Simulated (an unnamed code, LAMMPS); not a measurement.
# Settings and their price: amorphous Zn22Hg13S35 (70 atoms)

Density of this cell: 5.53 g/cm³. The cell holds 70 atoms: 22 Zn, 13 Hg and 35 S. Its edges and angles: a = 11.581 Å, b = 11.581 Å, c = 11.581 Å, α = 90.0°, β = 90.0°, γ = 90.0°. 70 atoms (22 Zn, 13 Hg, 35 S) placed at random at 5.53 g/cm³, melted at 2500 K for 10 ps at fixed volume with the Stillinger-Weber II-VI potential (Zhou et al., Phys. Rev. B 88, 085309 (2013)). Quenched from 2500 K to 500 K at 100 K/ps and fixed volume, held 5 ps.

Geometry: as in the input.

Reference run: Kohn-Sham DFT, PBE, PAW (set soft_2), plane waves (unnamed code), cutoff 420 eV, Γ point, fermi-dirac smearing of 0.025 eV.

```
r.m.s. force component                           : 0.5694 eV/Å
pressure                                         : -1.196 GPa
spacing of highest filled and lowest empty level : 0.0363 eV
SCF cycles                                       : 17
time                                             : 22 s on 4 threads of Intel Xeon Platinum 8375C at 2.90GHz (Ice Lake), shared host
```

In doubt: the hybrid run may have settled on a false gap or state (in some of the runs), so the values of those runs are not to be relied on; a hybrid run on one k-point (in some of the runs), which bears on gaps, levels and energies.

**Question.** The same geometry is run again with each of these changes. How far do the results move, and how long does each run take?
- functional HSE06
- functional r2SCAN (500 eV)
- functional LDA
- functional PBEsol
- hamiltonian.dispersion = "d3bjatm" and hamiltonian.xc = "lda"

Each row is set against the plane-wave reference (Kohn-Sham DFT, PBE, PAW (set soft_2), plane waves; r.m.s. force component 0.569 eV/Å). Times are for 4 threads of Intel Xeon Platinum 8375C at 2.90GHz (Ice Lake), shared host. The reference's time includes grids, which some other runs skip.

| run | Δ force, r.m.s. (meV/Å) | share of r.m.s. force (%) | Δ pressure (GPa) | cycles | time | host memory (GiB) |
| --- | --- | --- | --- | --- | --- | --- |
| reference | - | - | - | 17 | 22 s | 2.3 |
| functional HSE06 | 155 | 27.3 | -1.49 | 99 | 13 min | 5.4 |
| functional r2SCAN (500 eV) | 87.1 | 15.3 | -1.90 | 17 | 62 s | 4.7 |
| functional LDA | 84.5 | 14.8 | -5.41 | 18 | 21 s | 2.2 |
| functional PBEsol | 46.5 | 8.16 | -3.34 | 18 | 22 s | 2.3 |
| hamiltonian.dispersion = "d3bjatm" and hamiltonian.xc = "lda" | 85.0 | 14.9 | -7.47 | 18 | 22 s | 2.2 |

Among the changes of functional, dispersion, potentials or spin set against this reference that can be judged, functional r2SCAN (500 eV) moves the forces most, by 87 meV/Å r.m.s. (15 %). Left aside here: functional HSE06 (155 meV/Å) and hamiltonian.dispersion = "d3bjatm" and hamiltonian.xc = "lda" (85 meV/Å). 

[Logs are printed without paths, hosts, clocks, repeated set-up lines and the standing remarks that a program may print on its own settings, such as how far it seeks lower states.]

[Hosts, paths, dates, database ids (printed as entryN), source tags and the programs' standing remarks are cut or masked in the printed files.]
